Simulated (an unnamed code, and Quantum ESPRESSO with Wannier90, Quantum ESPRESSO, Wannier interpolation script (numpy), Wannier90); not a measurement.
**Do two codes agree on the Hall response of MnPt3?**

The same cell of MnPt3 goes through two programs. Which numbers are robust?

Main program and level: unnamed code, and Quantum ESPRESSO with Wannier90; PBE, plane waves, spinors with spin–orbit coupling; Wannier interpolation.

### 1. Set-up

It takes space group Pm-3m (No. 221, cubic). Conventional cell: a = 3.900 Å, b = 3.900 Å, c = 3.900 Å, α = 90.00°, β = 90.00°, γ = 90.00°. Nearest to Mn lie 12 Pt at 2.76 Å. Pt has 4 Mn at 2.76 Å and 8 Pt at 2.76 Å nearest. Farther neighbours are not listed.

Coordinates:

```cif
data_structure
_symmetry_space_group_name_H-M 'P 1'
_symmetry_Int_Tables_number 1
_cell_length_a 3.9000
_cell_length_b 3.9000
_cell_length_c 3.9000
_cell_angle_alpha 90.000
_cell_angle_beta 90.000
_cell_angle_gamma 90.000
_cell_volume 59.32
loop_
_atom_site_label
_atom_site_type_symbol
_atom_site_fract_x
_atom_site_fract_y
_atom_site_fract_z
_atom_site_occupancy
Mn1 Mn 0.00000 0.00000 0.00000 1
Pt2 Pt 0.00000 0.50000 0.50000 1
Pt3 Pt 0.50000 0.00000 0.50000 1
Pt4 Pt 0.50000 0.50000 0.00000 1
```

The cell is taken from the Crystallography Open Database. 

### 2. Self-consistent run, the unnamed code

Anomalous and spin Hall currents need spin–orbit coupling here, so the states are spinors from the start. The run fixes the density and the energy scale for the windows of the Wannier step. With the coupling on, the direction of the moments lowers the symmetry and decides which components may be finite. A path through the zone is solved too, as a test for the model.

Starting order: parallel moments, majority spin along (0.58, 0.58, 0.58).

Input file input.yaml:

```yaml
crystal:
  lattice:
    - [3.9, 0.0, 0.0]
    - [0.0, 3.9, 0.0]
    - [0.0, 0.0, 3.9]
  atoms:
    - { symbol: Mn, position: [0.0, 0.0, 0.0], spin: 3.5, spin_axis: [0.57735027, 0.57735027, 0.57735027] }
    - { symbol: Pt, position: [0.0, 0.5, 0.5] }
    - { symbol: Pt, position: [0.5, 0.0, 0.5] }
    - { symbol: Pt, position: [0.5, 0.5, 0.0] }
kpoints:
  mp_grid: { grid: [6, 6, 6] }
  band_path:
    path:
      - [0.0, 0.0, 0.0]
      - [0.0, 0.5, 0.0]
      - [0.5, 0.5, 0.0]
      - [0.0, 0.0, 0.0]
      - [0.5, 0.5, 0.5]
      - [0.0, 0.5, 0.0]
    npoints: 15
scf:
  occupations: { method: fermi_dirac, width: 0.05 }
  n_extra_bands: 37
  max_iter: 120
hamiltonian:
  xc: pbe
  pseudopotentials: { kind: nc_fr }
magnetization:
  noncollinear: true
  spin_orbit: true
basis:
  ecutwfc: 1040.0
output:
  write_bands: true
  eigenvalues: true
checkpoint:
  write: ck
```

Command:

```bash
$ dft run input.yaml --threads 8 --pin off --max-ram 16384MiB --backend cpu --events-out ev --progress --plain --runs-dir out
```

Numbers of over 12 decimals in the logs are rounded to 6 here.

Log:

```text
Warning: basis.ecutwfc = 1040 eV is below the records' recommended 1306.14654 eV, and the density's cutoff is lower with it unless basis.ecutrho_ratio is high enough to keep the records' density cutoff: compare with a run at a higher cutoff
scf.n_extra_bands = 37 over 69 filled bands (N_el = 69.0): the run solves 106 bands
Engine: dft, aarch64-unknown-linux-gnu
Pseudopotentials: kind: nc_fr
[...]
k-point 0: bands = [... 65 lower, 22.4294, 22.4891, 22.6111, 22.6458, 23.0073, 23.0476, 23.0949, 23.1556, ... 33 higher]
  k-point 1: bands = [... 65 lower, 21.7257, 21.7727, 21.9432, 22.0269, 22.3486, 22.4494, 23.4362, 23.4934, ... 33 higher]
  k-point 2: bands = [... 65 lower, 20.5834, 21.1578, 21.2228, 21.4391, 22.2518, 22.3750, 22.9072, 22.9533, ... 33 higher]
  k-point 31: bands = [... 65 lower, 21.1992, 21.2706, 21.5222, 21.5510, 21.5963, 21.6666, 22.0053, 22.0442, ... 33 higher]
[key lines of the parts left out:]
SCF converged after 13 iterations
Magnetization: |M| = 4.1266 μB,  M = (+2.3825, +2.3825, +2.3825) μB
Free energy (F): -13643.751345 eV
Fermi energy:    21.712729 eV
```

Elapsed: 2.7 min, on 8 threads of Arm Neoverse N1, shared host; peak memory 3.3 GiB; 21 min of CPU time.

Read from the output:

```
Fermi energy  : 21.71 eV
magnetization : 4.127 μB
```

The run ends ferromagnetic, in the typed pattern.

The cutoff lies under the one recommended for these potentials, to save time; total energies need not be converged at it.

### 3. Wannier functions

The dense sums are done on a tight-binding model made from this coarse mesh. The frozen window covers the Fermi energy, where the model has to be best; the outer window reaches high to give the trial orbitals states to project on.

Trial orbitals: Mn 4s, Mn 4p, Mn 3d, Pt 6s, Pt 6p and Pt 5d (72 spinor functions). The windows are counted from the Fermi energy of the run before: outer to 41.2 eV above it, frozen to 3.0 eV.

input.yaml, the sections that differ from step 2:

```yaml
kpoints:
  mp_grid: { grid: [6, 6, 6] }
checkpoint:
  read: ck
  post_process_only: true
output:
  wannier:
    kmesh: [4, 4, 4]
    projections:
      - { species: Mn, l: s, shell: 4 }
      - { species: Mn, l: p, shell: 4 }
      - { species: Mn, l: d, shell: 3 }
      - { species: Pt, l: s, shell: 6 }
      - { species: Pt, l: p, shell: 6 }
      - { species: Pt, l: d, shell: 5 }
    seedname: w
    disentanglement:
      window: [11.71, 62.93]
      frozen_window: [11.71, 24.71]
      conv_tol: 1.0e-07
      mix: 0.5
    minimise: true
    conv_tol: 1.0e-05
    max_iter: 1500
    write_tb: true
    ahc: { kmesh: [12, 12, 12], sigma_tolerance_s_per_cm: 25.0 }
# crystal, scf, hamiltonian, magnetization, basis: as in step 2
```

Log:

```text
[...]
Mn: the file doesn't list 4p, so it is added from the neutral free atom
Pt: the file doesn't list 6p, so it is added from the neutral free atom
[...]
Crystal: 4 atoms, lattice volume = 59.319 Å³
Basis set: ecut = 1040 eV, 4553 PW (Γ)
Bands: 106, of which v1, the nominal top of the filled ones, is band 69 counted from 1 (68 counted from 0)
Symmetry: 6 space group operations + 6 with time reversal
[...]
WARN: <dir> 7204 periodic images of 6972 elements of H(R) lie 4.88e-4 to 1.95e-3 Å beyond their element's nearest image, near the 9.77e-4 Å window within which an element is shared among its images; whether they share it moves the interpolated H(k) by 7.3e-2 eV (Frobenius norm, root mean square over the Brillouin zone); at the model's own mesh points H(k) does not change
[key lines of the parts left out:]
Magnetization: |M| = 4.1266 μB,  M = (+2.3825, +2.3825, +2.3825) μB
Free energy (F): -13643.751345 eV
Fermi energy:    21.712729 eV
```

Run time: 11 min. Hardware: 8 threads; peak memory 5.2 GiB.

This step gave:

* gauge-invariant spread: 55.36 Å²
* total spread: 69.25 Å²
* line searches of the spread: 55
* subspace iterations: 168
* mean miss of frozen states between mesh points: 0.003279 eV

The run warns that some states missed the solver's threshold; the test on the path below shows whether that reached the model.

### 4. Sums over the zone

Now the model is summed over the zone. Several meshes show the convergence; the finer ones use the symmetry of the state to skip equivalent points.

A script picks the subspace from the projections, lowers the spread by a short descent, and takes spin and orbital operators from the orthonormalised projections. Pairs of states closer than 0.02 eV are damped in the spin and orbital sums (the key broadening serves the optics alone). Meshes are rounded to multiples of the Wannier mesh, and the results are averaged over the point group, which imposes its zeros and equalities. The tops of the windows are set anew from the energies on the Wannier mesh. The key l_leaves_out drops the listed p shells from the orbital operator. Vectors are given as (σ_yz, σ_zx, σ_xy). The axis is that of the majority spin, which the programs print as a positive magnetization (up less down electrons); the magnetic moment of electrons points against their spin, so papers that count along it give the other sign.

Input file berry.in:

```
seed = w
model = projections
fermi_energy = 21.71273
temperature = 300
threads = 8
electrons = 37
moments = 2.024 2.024 2.024  0.067 0.068 0.068  0.068 0.067 0.068  0.068 0.068 0.067
meshes = 20 20 20  44 44 44  64 64 64
reduce_mesh = true
outer_window = 11.71 62.27
frozen_window = 11.71 24.71
subspace_iterations = 15
spread_steps = 150
start = atomic
l_leaves_out = 2 7 8 9  # p shells of the metals
broadening = 0.1
plane = -0.5 -0.0 -0.5  1 0 0  0 0 1
plane_points = 61
node_window = 0.2
node_mesh = 10
tight_binding_limit = true
bands_file = bands.tsv
path = 0 0 0  0 0.5 0  0.5 0.5 0  0 0 0  0.5 0.5 0.5  0 0.5 0
check_window = 1.5
```

Command:

```bash
$ python berry.py berry.in
```

Log:

```text
Wannier interpolation of Berry-phase quantities

 bands 176, functions 72, k-points 64 (4 4 4), neighbours 6
 states in the outer window: 128 to 143; frozen: 44 to 48
 subspace: Omega_I = 56.0828 A^2 after 15 iterations; least singular value of the projections 6.05e-02; spread descent 150 steps; share on the trial orbitals 0.9884
 total spread 70.3537 A^2
   n      centre (A)                     spread (A^2)
   1   -0.0120    0.6179   -0.0105     1.0054
   2    0.0402    0.6384   -0.0134     1.0442
   3   -0.0074    0.0034    0.6233     1.0118
   4    0.0091    0.0111    0.6484     1.0476
   5    0.6264    0.0035   -0.0008     1.0139
   6   -0.6537    0.0314    0.0052     1.0520
[...]
sums are averaged over 12 operations of the point group (6 with time reversal)
 Fermi level of the model for 37 electrons at 300 K: 21.6780 eV (-35 meV from the typed one)

 bands on the path within 1.5 eV of the Fermi level: miss against the run's own, r.m.s. 5.4 meV, largest 29 meV (1770 levels)
 model ready after 161 s

 anomalous Hall conductivity at the Fermi level (S/cm)
   mesh            T = 0: yz          zx          xy    |  T: yz          zx          xy       seconds   points summed
   20   20   20       -497.7      -497.7      -497.7  |      -542.5      -542.5      -542.5      31.0      8000
   44   44   44       -549.1      -549.1      -549.1  |      -533.5      -533.5      -533.5      36.5      9344
   64   64   64       -498.7      -498.7      -498.7  |      -556.8      -556.8      -556.8     100.0     26688
 mesh 20 20 20: spin Hall z:xy x:yz y:zx     303.3     303.3     303.3; orbital    1726.0    1726.0    1726.0; Nernst  -1.053  -1.053  -1.053
 mesh 44 44 44: spin Hall z:xy x:yz y:zx     284.0     284.0     284.0; orbital    1737.8    1737.8    1737.8; Nernst  -1.036  -1.036  -1.036
 mesh 64 64 64: spin Hall z:xy x:yz y:zx     290.5     290.5     290.5; orbital    1730.6    1730.6    1730.6; Nernst  -1.118  -1.118  -1.118
 without the off-diagonal position elements, mesh 44 44 44, at T:      -533.7      -533.7      -533.7
 largest part removed by the averaging on the shifted mesh 20 20 20 (noise of model and mesh): ahc 107, shc 54, ohc 24

 at the Fermi level, T = 300 K: states below 37.000, density of states 3.343 /eV a cell
 anomalous Nernst conductivity yz zx xy (A/(m K)):    -1.118    -1.118    -1.118
 plasma energies xx yy zz (eV):    5.144    5.144    5.144
 spin moment of the model (muB):    2.419    2.419    2.419
 orbital moment about the atoms (muB):   0.0146   0.0146   0.0146
 spin Hall conductivity ((hbar/e) S/cm); rows current, columns field
   x         0.0      141.8     -141.8
          -258.5       96.8      290.5
           258.5     -290.5      -96.8
   y       -96.8      258.5     -290.5
          -141.8        0.0      141.8
           290.5     -258.5       96.8
   z        96.8      290.5     -258.5
          -290.5      -96.8      258.5
           141.8     -141.8        0.0
 orbital (atom-centred) Hall conductivity ((hbar/e) S/cm); rows current, columns field
   x         0.0       -8.7        8.7
           -94.6       29.4     1730.6
            94.6    -1730.6      -29.4
   y       -29.4       94.6    -1730.6
             8.7        0.0       -8.7
          1730.6      -94.6       29.4
   z        29.4     1730.6      -94.6
         -1730.6      -29.4       94.6
            -8.7        8.7        0.0
[...]
curvature map on 61 x 61 points: largest |Omega| x y z (A^2)      861.6      736.3      837.8

 touching points of neighbouring bands within 0.2 eV: 35 found (60 s; the search isn't exhaustive)
    k (fractional)              lower band  E-EF (eV)  Chern number
   0.0148   0.0134   0.0140       30       0.176 line or unresolved
   0.0643   0.1259  -0.4126       38       0.190 line or unresolved
   0.1282  -0.4599   0.0912       38       0.126 line or unresolved
  -0.4532   0.1139   0.0908       38       0.177 line or unresolved
  -0.1876   0.0156   0.0156       35       0.025       -1
   0.0154   0.0154  -0.1873       35       0.027       -1
  -0.1674  -0.0874  -0.0956       34      -0.117 line or unresolved
  -0.0981  -0.0891  -0.1647       34      -0.117 line or unresolved
  -0.1005  -0.1594  -0.0956       34      -0.120 line or unresolved
  -0.4794  -0.4808  -0.4800       38       0.050       -1
  -0.4668  -0.4711   0.4312       37       0.073       +1
   0.4316  -0.4723  -0.4667       37       0.072       +1
   0.1277   0.1373   0.0979       34      -0.129 line or unresolved
  -0.4696   0.4333  -0.4672       37       0.076       +1
  -0.0890   0.0574  -0.0885       32      -0.199       +1
   0.3633  -0.3638   0.4860       37       0.041       -1
  -0.3659   0.4869   0.3672       37       0.043       -1
   0.4858  -0.3638   0.3636       37       0.042       -1
   0.4854   0.3650  -0.3664       37       0.044       -1
   0.3648   0.4855  -0.3645       37       0.042       -1
  -0.3640   0.3632   0.4858       37       0.041       -1
  -0.4860  -0.3671   0.3691       37       0.046       +1
  -0.3610   0.3615  -0.4854       37       0.039       +1
   0.3627  -0.4862  -0.3643       37       0.041       +1
   0.3674  -0.3666  -0.4865       37       0.044       +1
  -0.4858   0.3637  -0.3637       37       0.042       +1
  -0.3656  -0.4857   0.3653       37       0.043       +1
   0.0260   0.2254  -0.0311       35      -0.109       +1
   0.0260  -0.0302   0.2244       35      -0.105       +1
   0.2248  -0.0304   0.0254       35      -0.107       +1
   0.2231   0.0000   0.0001       36      -0.087       +1
  -0.0002   0.2232   0.0001       36      -0.088       +1
   0.0001  -0.0001   0.2232       36      -0.087       +1
   0.4937   0.4026   0.4809       37       0.082       +1
   0.4842   0.4953   0.4027       37       0.077 line or unresolved

 done after 451 s
```

Wall time 7.5 min (8 threads); peak memory 0.96 GiB; 31 min of CPU time.

Counting electrons on the dense mesh moves the Fermi energy by -35 meV from the typed one; the mesh and smearing of the self-consistent run and the miss of the model all enter. All sums of the script use the moved value.

The model follows the run's bands within 1.5 eV of the Fermi energy to 5.4 meV r.m.s. and 29 meV at worst, inside the 50 and 400 meV that were set as limits.

On the meshes from coarse to fine the Hall conductivity along the spin axis at 300 K reads -940, -924 and -964 S/cm. The last step changes it by about 4 %.

T = 300 K, mesh [64, 64, 64]. The anomalous Hall conductivity, yz = zx = xy by shift of the Fermi energy, zero at the neutral filling:

| shift of the Fermi energy (eV) | anomalous Hall conductivity, yz = zx = xy (S/cm) |
| --- | --- |
| -1.50 | 472 |
| -1.40 | 483 |
| -1.35 | 506 |
| -1.25 | 70.6 |
| -1.20 | -100 |
| -1.10 | -254 |
| -1.00 | -234 |
| -0.95 | -250 |
| -0.85 | -429 |
| -0.75 | -777 |
| -0.70 | -746 |
| -0.60 | -464 |
| -0.55 | -513 |
| -0.45 | -769 |
| -0.35 | -1076 |
| -0.30 | -1135 |
| -0.20 | -1034 |
| -0.10 | -787 |
| -0.05 | -649 |
| 0.00 | -557 |
| 0.05 | -491 |
| 0.10 | -409 |
| 0.20 | -415 |
| 0.30 | -452 |
| 0.35 | -422 |
| 0.45 | -305 |
| 0.55 | -197 |
| 0.60 | -168 |
| 0.70 | -187 |
| 0.75 | -206 |
| 0.85 | -231 |
| 0.95 | -211 |
| 1.00 | -189 |
| 1.10 | -159 |
| 1.20 | -154 |
| 1.25 | -122 |
| 1.35 | -18.9 |
| 1.40 | -55.4 |
| 1.50 | 33.1 |

### 5. Self-consistent run, Quantum ESPRESSO

The second program starts from the same cell and the same pattern of moments (typed as fractions of the valence charge, somewhat larger).

Starting order: parallel moments, majority spin along (0.58, 0.58, 0.58).

Input file scf.in:

```
&control
  calculation = 'scf', prefix = 'w', outdir = './tmp', pseudo_dir = './pseudo'
/
&system
  ibrav = 0, nat = 4, ntyp = 2
  ecutwfc = 82
  occupations = 'smearing', smearing = 'fd', degauss = 0.003675
  nbnd = 107
  noncolin = .true., lspinorb = .true.
  starting_magnetization(1) = 0.350, angle1(1) = 54.7356, angle2(1) = 45.0000
/
&electrons
  conv_thr = 1e-09, mixing_beta = 0.4, mixing_mode = 'plain', electron_maxstep = 100
/
CELL_PARAMETERS angstrom
 3.90000000 0.00000000 0.00000000
 0.00000000 3.90000000 0.00000000
 0.00000000 0.00000000 3.90000000
ATOMIC_SPECIES
 Mn 1.0 Mn.upf
 Pt 1.0 Pt.upf
ATOMIC_POSITIONS crystal
 Mn 0.00000000 0.00000000 0.00000000
 Pt 0.00000000 0.50000000 0.50000000
 Pt 0.50000000 0.00000000 0.50000000
 Pt 0.50000000 0.50000000 0.00000000
K_POINTS automatic
 6 6 6 0 0 0
```

Command:

```bash
$ OMP_NUM_THREADS=1 mpirun -n 8 pw.x -nk 8 -in scf.in > scf.out
```

Log:

```text
[excerpt: banner, timings and solver notes left out]
Program PWSCF v.7.5 starts
     bravais-lattice index     =            0
     lattice parameter (alat)  =       7.3699  a.u.
     unit-cell volume          =     400.3045 (a.u.)^3
     number of atoms/cell      =            4
     number of atomic types    =            2
     number of electrons       =        69.00
     number of Kohn-Sham states=          107
[...]
Called by *egterg:
     Called by h_psi:
     General routines
     Parallel routines
=------------------------------------------------------------------------------=
   JOB DONE.
=------------------------------------------------------------------------------=
=------------------------------------------------------------------------------=
   JOB DONE.
=------------------------------------------------------------------------------=
[key lines of the parts left out:]
total magnetization       =     2.38     2.38     2.38 Bohr mag/cell
!    total energy              =   -1002.79961818 Ry
the Fermi energy is    21.7136 ev
convergence has been achieved in  13 iterations
```

Numbers from this step:

| Quantity | Value |
| --- | --- |
| Fermi energy | 21.71 eV |
| magnetization | 2.38, 2.38, 2.38 μB |
| absolute magnetization | 4.38 μB |

The run ends ferromagnetic, in the typed pattern.

### 6. Non-self-consistent run

This interface needs every point of a uniform mesh, without symmetry, and many empty states for the outer window.

Input file nscf.in:

```
&control
  calculation = 'nscf', prefix = 'w', outdir = './tmp', pseudo_dir = './pseudo', verbosity = 'low'
/
&system
  ibrav = 0, nat = 4, ntyp = 2
  ecutwfc = 82
  occupations = 'smearing', smearing = 'fd', degauss = 0.003675
  nbnd = 178
  noncolin = .true., lspinorb = .true.
  starting_magnetization(1) = 0.350, angle1(1) = 54.7356, angle2(1) = 45.0000
  nosym = .true., noinv = .true.
/
&electrons
  conv_thr = 1e-09, mixing_beta = 0.4, mixing_mode = 'plain', electron_maxstep = 100, diago_full_acc = .true.
/
CELL_PARAMETERS angstrom
 3.90000000 0.00000000 0.00000000
 0.00000000 3.90000000 0.00000000
 0.00000000 0.00000000 3.90000000
ATOMIC_SPECIES
 Mn 1.0 Mn.upf
 Pt 1.0 Pt.upf
ATOMIC_POSITIONS crystal
 Mn 0.00000000 0.00000000 0.00000000
 Pt 0.00000000 0.50000000 0.50000000
 Pt 0.50000000 0.00000000 0.50000000
 Pt 0.50000000 0.50000000 0.00000000
K_POINTS crystal
64
 0.0000000000 0.0000000000 0.0000000000 0.01562500
 0.0000000000 0.0000000000 0.2500000000 0.01562500
 0.0000000000 0.0000000000 0.5000000000 0.01562500
 ... (the rest of the uniform mesh)
```

Command:

```bash
$ OMP_NUM_THREADS=1 mpirun -n 8 pw.x -nk 8 -in nscf.in > nscf.out
```

Log:

```text
[excerpt: banner, timings and solver notes left out]
[banner, memory and clock lines left out]
     bravais-lattice index     =            0
     lattice parameter (alat)  =       7.3699  a.u.
     unit-cell volume          =     400.3045 (a.u.)^3
     number of atoms/cell      =            4
     number of atomic types    =            2
     number of electrons       =        69.00
     number of Kohn-Sham states=          178
     kinetic-energy cutoff     =      82.0000  Ry
     charge density cutoff     =     328.0000  Ry
[...]
56.4054  56.4900  56.6587  56.6613  58.0785  58.0931  58.3840  58.4421
    58.6082  58.6129  59.0649  59.6922  59.7001  59.9646  59.9777  60.1213
    61.4292  61.6377  61.6773  62.0554  62.1121  62.3421  63.2710  63.4751
    63.6710  63.8373  64.3105  64.3487  64.8701  65.0913  65.1375  65.4617
    65.9657  66.4498
     the Fermi energy is    21.5370 ev
     (compare with:    21.7136 eV, computed in scf)
     XML data file, pseudopotentials, collected wavefunctions
```

[end of part 1 of 2]

[Logs and program files are shortened in this print: banners, set-up blocks, solver, clock and traceback lines can be left out without a mark of their own.]

[Logs are printed without paths, hosts, clocks, repeated set-up lines and the standing remarks that a program may print on its own settings, such as how far it seeks lower states.]

[Hosts, paths, dates, database ids (printed as entryN), source tags and the programs' standing remarks are cut or masked in the printed files.]

[Where a cell is said to come from a database of computed structures, the database is the Materials Project.]

[Lattice constants of own cells that a recipe calls measured were typed without a cited source.]
